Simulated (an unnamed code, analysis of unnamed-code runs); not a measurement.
# A defect in a sheet: V_Hf in monolayer HfS2

We look for the structure, spin, formation energy and gap states of neutral V_Hf in monolayer HfS2. Model: a cell of 27 host atoms with 1 Hf taken out.

Main program and level: unnamed code; plane-wave PAW DFT, PBEsol; supercells relaxed in a periodic cell with vacuum, the primitive cell and the final single points with the Coulomb interaction cut along the normal.

### Step 1. The starting structure

The cell holds 26 atoms: 8 Hf and 18 S. Its edges and angles: a = 10.791 Å, b = 10.791 Å, c = 33.000 Å, α = 90.0°, β = 90.0°, γ = 120.0°. It derives from HfS2 (HfS2 monolayer (from P-3m1)), repeated 3×3×1. Vacuum lies along c. Nearest the centre at fractional (0.667, 0.667, 0.500): S25 at 2.53 Å, S26 at 2.53 Å, S23 at 2.53 Å, S16 at 2.53 Å, S14 at 2.53 Å, S13 at 2.53 Å, Hf24 at 3.60 Å, Hf21 at 3.60 Å.

As a file:

```xyz
26
Lattice="10.7913 0.0000 0.0000 -5.3957 9.3456 0.0000 0.0000 0.0000 33.0000" Properties=species:S:1:pos:R:3
Hf    1.7986    3.1152   16.5000
S     1.7986    1.0384   17.9457
S     0.0000    2.0768   15.0543
Hf    0.0000    6.2304   16.5000
S     0.0000    4.1536   17.9457
S    -1.7986    5.1920   15.0543
Hf   -1.7986    9.3456   16.5000
S    -1.7986    7.2688   17.9457
S    -3.5971    8.3072   15.0543
Hf    5.3957    3.1152   16.5000
S     5.3957    1.0384   17.9457
S     3.5971    2.0768   15.0543
S     3.5971    4.1536   17.9457
S     1.7986    5.1920   15.0543
Hf    1.7986    9.3456   16.5000
S     1.7986    7.2688   17.9457
S     0.0000    8.3072   15.0543
Hf    8.9928    3.1152   16.5000
S     8.9928    1.0384   17.9457
S     7.1942    2.0768   15.0543
Hf    7.1942    6.2304   16.5000
S     7.1942    4.1536   17.9457
S     5.3957    5.1920   15.0543
Hf    5.3957    9.3456   16.5000
S     5.3957    7.2688   17.9457
S     3.5971    8.3072   15.0543
```

The cell's shortest repeat is 10.8 Å.

### Step 2. The perfect sheet

One layer is cut from the bulk crystal and relaxed, atoms and in-plane cell, with the Coulomb interaction cut along the normal so that the layer doesn't feel its images.

Input file cell/input.yaml:

```yaml
crystal:
  lattice:
    - [3.639664, 0.0, 0.0]
    - [-1.819832, 3.152042, 0.0]
    - [0.0, 0.0, 26.858806]
  atoms:
    - { symbol: Hf, position: [1.0, 1.0, 0.5] }
    - { symbol: S, position: [0.6666667, 0.3333333, 0.5532192] }
    - { symbol: S, position: [0.3333333, 0.6666667, 0.4467808] }
  periodic: [true, true, false]
basis:
  ecutwfc: 420
  xc_grid: 2
hamiltonian:
  xc: pbesol
kpoints:
  mp_grid: { grid: [10, 10, 1] }
scf:
  occupations: { method: fermi_dirac, width: 0.02 }
  max_iter: 100
relax:
  f_tol: 0.005
  max_steps: 60
  cell: {}
output:
  forces: true
checkpoint:
  write: "../cell.run"
  compress: false
  write_wavefunctions: false
  write_every: 100000
```

Started as:

```bash
$ dft run input.yaml --threads 4 --pin off --max-ram 10362MiB --backend cpu --events-out ev --progress --plain --runs-dir out
```

Numbers of over 12 decimals in the logs are rounded to 6 here.

The log of the run:

```text
[... repeated set-up lines and file paths are left out, and long positions are rounded to six places ...]
Warning: crystal.periodic: the lattice vector that does not repeat stood 0.000° off the slab's normal, 26.859 Å along it as the deck builds it. [...]
crystal.periodic: the lattice vector that does not repeat stood 0.000° off the slab's normal, 26.859 Å along it as the deck builds it. [...]
Engine: dft, x86_64-unknown-linux-gnu
Pseudopotentials: kind: paw
Pseudopotential: Hf, paw, valence charge 26, recommended cutoff 420 eV (normal), Hf.paw
Pseudopotential: S, paw, valence charge 6, recommended cutoff 420 eV (normal), S.paw
Functional definition: PBEsol
  exchange = pbesol_x
  correlation = pbesol_c
Crystal: 3 atoms, lattice volume = 338.637 Å³
Basis set: ecut = 420 eV, 6519 PW (Γ), exchange–correlation on 50×50×400 points (8 copies of the dense FFT grid, shifted against one another)
Bands: 23, of which v1, the nominal top of the filled ones, is band 19 counted from 1 (18 counted from 0)
Symmetry: 12 space group operations
Space group: P-3m1 (ITA 164), of the structure as read, at distance tolerance 7.0e-5 Å
k-points: 14 of 100
Non-local potential: Hf, projectors of the file, l = 0: 3, l = 1: 2, l = 2: 2, l = 3: 3
Non-local potential: S, projectors of the file, l = 0: 2, l = 1: 2, l = 2: 2
PAW form: soft (Blöchl's): semilocal exchange-correlation on the pseudo side does not see the compensation charge
PAW frozen core: Hf, regenerated for the run's functional, and the local potential with it (the file was generated under x = pbe(κ = 0.804, μ = 0.219515), c = pbe(β = 0.066725))
PAW frozen core: S, regenerated for the run's functional, and the local potential with it (the file was generated under x = pbe(κ = 0.804, μ = 0.219515), c = pbe(β = 0.066725))
PAW one-centre angular grid: Hf, 590 points (default); XC on 64 Gauss nodes
PAW one-centre angular grid: S, 110 points (default); XC on 64 Gauss nodes
Initial density: superposition of atomic densities (neutral atoms: chi_scale 0, normalization atom), corrected by the library's trained network
Initial wavefunctions: pseudopotential atomic-orbital guess
Functional: x = pbesol(κ = 0.804, μ = 0.123457), c = pbesol(β = 0.046)
SCF iter   1: F=—  HF=-17372.537977 eV  |F-HF|=—  |Δ(HF+E_count)|=         —  Δρ=2.61e-3  dr2=4.48e-2  ethr=1.77e-3  ⟨swp⟩=13.9  Hψ=2446  notcnv=0
preconditioner: auto → none  [insulator: Δε(μ)=1.138 eV  Ē_g=11.616 eV  σ=0.020 eV  W_gap=1.00  n_scr=16 (ndim 8)  ℏωp=11.1 eV  f_vac=0.783  D(μ)=0.00/eV (n_scr^D=0)  ε∞_Penn≈1.9]
SCF iter   2: F=—  HF=-17372.536880 eV  |F-HF|=—  |Δ(HF+E_count)|=   1.10e-3  Δρ=1.73e-3  dr2=3.56e-2  ethr=1.18e-4  ⟨swp⟩=4.6  Hψ=953  notcnv=0
[...]
relax step   1: F+E_penalty+E_count = -17372.52988193 eV  Δ(F+E_penalty+E_count) = +0.000e0 eV  max|allowed force component| = 4.024e-2 eV/Å  Δτ_max = 0.0000 Å  P = -1.201 N/m  Ω = 338.637 Å³  fix = [c, alpha, beta]  reactions: c +0.000 N/m  (8 SCF iters, dr2 threshold 1.00e-7 eV, accepted)
[...]
relax step   2: F+E_penalty+E_count = -17372.53950016 eV  Δ(F+E_penalty+E_count) = -9.618e-3 eV  max|allowed force component| = 3.902e-2 eV/Å  Δτ_max = 0.0196 Å  P = -0.086 N/m  Ω = 330.722 Å³  energy of the carried Pulay correction = +2.228e-4 eV  fix = [c, alpha, beta]  reactions: c -0.000 N/m  (6 SCF iters, dr2 threshold 3.00e-7 eV, accepted)
[...]
relax step   5: F+E_penalty+E_count = -17372.53940514 eV  Δ(F+E_penalty+E_count) = +2.188e-4 eV  max|allowed force component| = 6.221e-5 eV/Å  Δτ_max = 0.0000 Å  P = -0.001 N/m  Ω = 330.765 Å³  fix = [c, alpha, beta]  reactions: c -0.000 N/m  stress off target by 1.08e-3 N/m on what of the cell is left free  SCF on the basis re-selected at this cell (its energy is not comparable with the rows above)  (6 SCF iters)
basis re-selected at this cell: Δ(F+E_penalty+E_count) = +2.188e-4 eV, ΔP = -0.000 N/m vs the last step (what re-selecting the basis moved, of the pressure what is left beyond the Pulay correction that the steps carried, after the strain that the cell walked [...]
SCF converged after 6 iterations
Free energy (F): -17372.539405 eV
Harris-Foulkes:  -17372.539405 eV  (|F-HF|=4.00e-11)
Internal energy: -17372.539405 eV  (E = F + TS)
E sigma→0 (E₀):  -17372.539405 eV
Fermi energy:    -5.749373 eV
--- Per-component energies (eV) ---
  E_band       = -787.597940
  E_kinetic    = 634.891785
  E_local      = -79603.919752  (includes V_loc(G=0)·N_el)
  E_nonlocal   = -1180.780524
  E_hartree    = 39195.425934
  E_xc         = -489.580643
  E_vxc        = -440.151696  (∫ρ·V_xc dr)
  E_paw        = -7974.935098  (= ΣΔE_a)
  E_vpaw       = 1411.510470  (= ΣTr[D̂ρ^β])
  E_aug_tail   = 0.000002  (compensation charges beyond the density's cutoff)
  E_ewald      = 32044.983901
  E_core_change = 1.374990  (= ΣΔE_core)
  E_smearing   = -0.000000  (= −TS)
  E_closure    = 0.000000  (closes the sum)
  Σ components = -17372.539405   (vs F -17372.539405, Δ=0.00e0)
--- Forces (eV/Å), atoms counted from 1 ---
  atom   1  Hf     0.00000000     0.00000000     0.00000000
  atom   2  S      0.00000000     0.00000000     0.00006221
  atom   3  S      0.00000000    -0.00000000    -0.00006221
  max |Σ_I F_I| component: 2.71e-20 eV/Å
--- 2D stress c σ (N/m, compression-positive) ---
       -0.001079       0.000000      -0.000000
       -0.000000      -0.001079      -0.000000
       -0.000000      -0.000000      -0.000000
  P = ½ c Tr σ = -0.0011 N/m
--- Relaxed structure (4 steps of the walk, 3 accepted, 1 SCFs on fresh bases) ---
  F+E_penalty+E_count = -17372.53940514 eV   max|allowed force component| = 6.221e-5 eV/Å   (the final SCF, on the basis selected at the relaxed cell)
  cell:  # Å, volume = 330.7647 Å³
    - [3.597109, 0.0, 0]
    - [-1.798555, 3.115188, 0]
    - [0, 0, 29.517617]
  atoms:
    - { symbol: Hf, position: [1.0, 1.000000, 0.454962] }
    - { symbol: S, position: [0.666667, 0.333333, 0.503939] }
    - { symbol: S, position: [0.333333, 0.666667, 0.405986] }
```

It took 13 s on 4 threads of Intel Xeon Platinum 8488C (Sapphire Rapids), shared host; peak memory 0.8 GiB; 26 s of CPU time.

The in-plane vectors went from 3.640 and 3.640 Å, as in the bulk, to 3.597 and 3.597 Å; the layer is 2.89 Å thick between its outer atoms.

### Step 3. Does the sheet stay flat and symmetric?

The defect-free supercell is relaxed from atoms displaced by 0.08 Å at random. A buckling or a charge-density wave of the sheet itself would otherwise be counted to the defect.

Input file pristine.relax/input.yaml:

```yaml
crystal:
  lattice:
    - [10.7913280931, 0.0, 0.0]
    - [-5.3956640466, 9.3455642692, 0.0]
    - [0.0, 0.0, 15.0]
  atoms:
    - { symbol: Hf, position: [0.3333333333, 0.3333333333, 0.5] }
    - { symbol: S, position: [0.2222222222, 0.1111111111, 0.596378063] }
    - { symbol: S, position: [0.1111111111, 0.2222222222, 0.403621937] }
    - { symbol: Hf, position: [0.3333333333, 0.6666666667, 0.5] }
[... 17 atom lines left out ...]
    - { symbol: Hf, position: [1.0, 0.6666666667, 0.5] }
    - { symbol: S, position: [0.8888888889, 0.4444444444, 0.596378063] }
    - { symbol: S, position: [0.7777777778, 0.5555555556, 0.403621937] }
    - { symbol: Hf, position: [1.0, 1.0, 0.5] }
    - { symbol: S, position: [0.8888888889, 0.7777777778, 0.596378063] }
    - { symbol: S, position: [0.7777777778, 0.8888888889, 0.403621937] }
basis:
  ecutwfc: 420
  xc_grid: 2
hamiltonian:
  xc: pbesol
kpoints:
  mp_grid: { grid: [2, 2, 1] }
scf:
  occupations: { method: fermi_dirac, width: 0.01 }
  max_iter: 100
output:
  forces: true
relax:
  f_tol: 0.015
  max_steps: 100
  random_displacement: { amplitude: 0.08, seed: 10028 }
```

The log of the run:

```text
[...]
Crystal: 27 atoms, lattice volume = 1512.766 Å³
Basis set: ecut = 420 eV, 29463 PW (Γ), exchange–correlation on 150×150×216 points (8 copies of the dense FFT grid, shifted against one another)
Bands: 206, of which v1, the nominal top of the filled ones, is band 171 counted from 1 (170 counted from 0)
Symmetry: 1 space group operations
k-points: 4
[...]
SCF iter   1: F=—  HF=-156351.925400 eV  |F-HF|=—  |Δ(HF+E_count)|=         —  Δρ=3.35e-3  dr2=3.19e-1  ethr=1.77e-3  ⟨swp⟩=7.2  Hψ=3299  notcnv=0  defer=54
[...]
SCF iter   7: F=-156351.887842 eV  HF=-156351.887837 eV  |F-HF|=4.55e-6  |Δ(HF+E_count)|=   5.62e-8  Δρ=1.28e-5  dr2=1.97e-6  ethr=1.64e-9  ⟨swp⟩=5.0  Hψ=3132  notcnv=0
SCF 1 converged in 7 iterations: F = -156351.887842 eV  dr2 = 1.97e-6
[...]
- { symbol: Hf, position: [0.333081, 0.665800, 0.499861] }
    - { symbol: S, position: [0.221928, 0.443559, 0.596155] }
    - { symbol: S, position: [0.110873, 0.554708, 0.403523] }
    - { symbol: Hf, position: [0.333069, 0.999123, 0.499759] }
    - { symbol: S, position: [0.221979, 0.776944, 0.596139] }
    - { symbol: S, position: [0.110819, 0.887984, 0.403504] }
    - { symbol: Hf, position: [0.666403, 0.332452, 0.499822] }
    - { symbol: S, position: [0.555248, 0.110235, 0.596139] }
    - { symbol: S, position: [0.444179, 0.221380, 0.403504] }
    - { symbol: Hf, position: [0.666414, 0.665792, 0.499767] }
[...]
- { symbol: Hf, position: [0.666409, 0.999126, 0.499898] }
[...]
- { symbol: Hf, position: [0.999744, 0.332461, 0.499789] }
[...]
- { symbol: Hf, position: [0.999738, 0.665782, 0.499860] }
    - { symbol: S, position: [0.888616, 0.443541, 0.596136] }
    - { symbol: S, position: [0.777542, 0.554670, 0.403501] }
    - { symbol: Hf, position: [0.999747, 0.999128, 0.499834] }
    - { symbol: S, position: [0.888606, 0.776891, 0.596129] }
    - { symbol: S, position: [0.777518, 0.888053, 0.403522] }
[key lines of the parts left out:]
SCF converged after 6 iterations
Free energy (F): -156352.735759 eV
Fermi energy:    0.303442 eV
```

It took 52 s on 4 threads; peak memory 5.2 GiB; 3.3 min of CPU time.

At a 2×2×1 Γ-centred mesh the symmetric supercell lies within 5 meV an atom of the primitive cell's dense mesh.

It returns to the energy of the symmetric cell, so the symmetric sheet is kept as the host.

### Step 4. Band edges against the vacuum level

With the interaction cut along the normal, the potential far from the sheet is the zero of energy, so band edges and defect states of different cells share one scale, as long as a cell has no dipole along the normal.

Input file host/input.yaml:

```yaml
crystal:
  lattice:
    - [3.5971093644, 0.0, 0.0]
    - [-1.7985546822, 3.1151880897, 0.0]
    - [0.0, 0.0, 33.0]
  atoms:
    - { symbol: Hf, position: [1.0, 1.0, 0.5] }
    - { symbol: S, position: [0.6666666667, 0.3333333333, 0.5438082105] }
    - { symbol: S, position: [0.3333333333, 0.6666666667, 0.4561917895] }
  periodic: [true, true, false]
basis:
  ecutwfc: 420
  xc_grid: 2
hamiltonian:
  xc: pbesol
kpoints:
  mp_grid: { grid: [6, 6, 1] }
  band_path: { path: [VBM, CBM], npoints: 1 }
scf:
  occupations: { method: fixed }
  max_iter: 100
output:
  forces: true
  eigenvalues: true
  write_potential: true
  volumetric_format: npy
```

The log of the run:

```text
[...]
Crystal: 3 atoms, lattice volume = 369.787 Å³
Basis set: ecut = 420 eV, 7155 PW (Γ), exchange–correlation on 50×50×450 points (8 copies of the dense FFT grid, shifted against one another)
Bands: 23, of which v1, the nominal top of the filled ones, is band 19 counted from 1 (18 counted from 0)
Symmetry: 12 space group operations
[...]
k-points: 7 of 36
[...]
SCF iter   1: F=—  HF=-17372.530924 eV  |F-HF|=—  |Δ(HF+E_count)|=         —  Δρ=2.19e-3  dr2=3.29e-2  ethr=1.77e-3  ⟨swp⟩=7.3  Hψ=878  notcnv=0  defer=13
[...]
SCF iter   7: F=-17372.526195 eV  HF=-17372.526195 eV  |F-HF|=9.75e-8  |Δ(HF+E_count)|=   1.16e-7  Δρ=1.85e-6  dr2=8.25e-9  ethr=2.63e-10  ⟨swp⟩=28.7  Hψ=2133  notcnv=0
SCF 1 converged in 7 iterations: F = -17372.526195 eV  dr2 = 8.25e-9
[...]
NSCF: frozen V_eff on 7 k-points
[...]
SCF converged after 7 iterations
Free energy (F): -17372.526195 eV
[...]
Internal energy: -17372.526195 eV  (E = F + TS)
E sigma→0 (E₀):  -17372.526195 eV
Fermi energy:    -6.289797 eV
[...]
--- Forces (eV/Å), atoms counted from 1 ---
  atom   1  Hf    -0.00000000     0.00000000     0.00000000
  atom   2  S     -0.00000000     0.00000000    -0.01035663
  atom   3  S     -0.00000000    -0.00000000     0.01035663
  max |Σ_I F_I| component: 1.85e-17 eV/Å
--- Band table (eV; the first three rows and the last of 7) ---
[...]
[... further k-points left out ...]
```

Wall time 2.6 s (4 threads); peak memory 0.76 GiB; 8.7 s of CPU time.

Reading the cycles: dr2 is the Hartree energy of the density residual (eV), the measure of convergence; HF is the Harris–Foulkes estimate of the energy, which meets the free energy F at convergence.

The band edges were searched for over the zone, on the density of this mesh. The valence top lies 6.29 eV and the conduction bottom 5.20 eV below the vacuum level: a gap of 1.09 eV.

(Part 1 of 2 ends here.)

[Logs are printed without paths, hosts, clocks, repeated set-up lines and the standing remarks that a program may print on its own settings, such as how far it seeks lower states.]

[Hosts, paths, dates, database ids (printed as entryN), source tags and the programs' standing remarks are cut or masked in the printed files.]

[Maps of the electrostatic potential energy from the unnamed code leave out the sawtooth potential of an applied field or a dipole correction, so their vacuum need not be flat.]
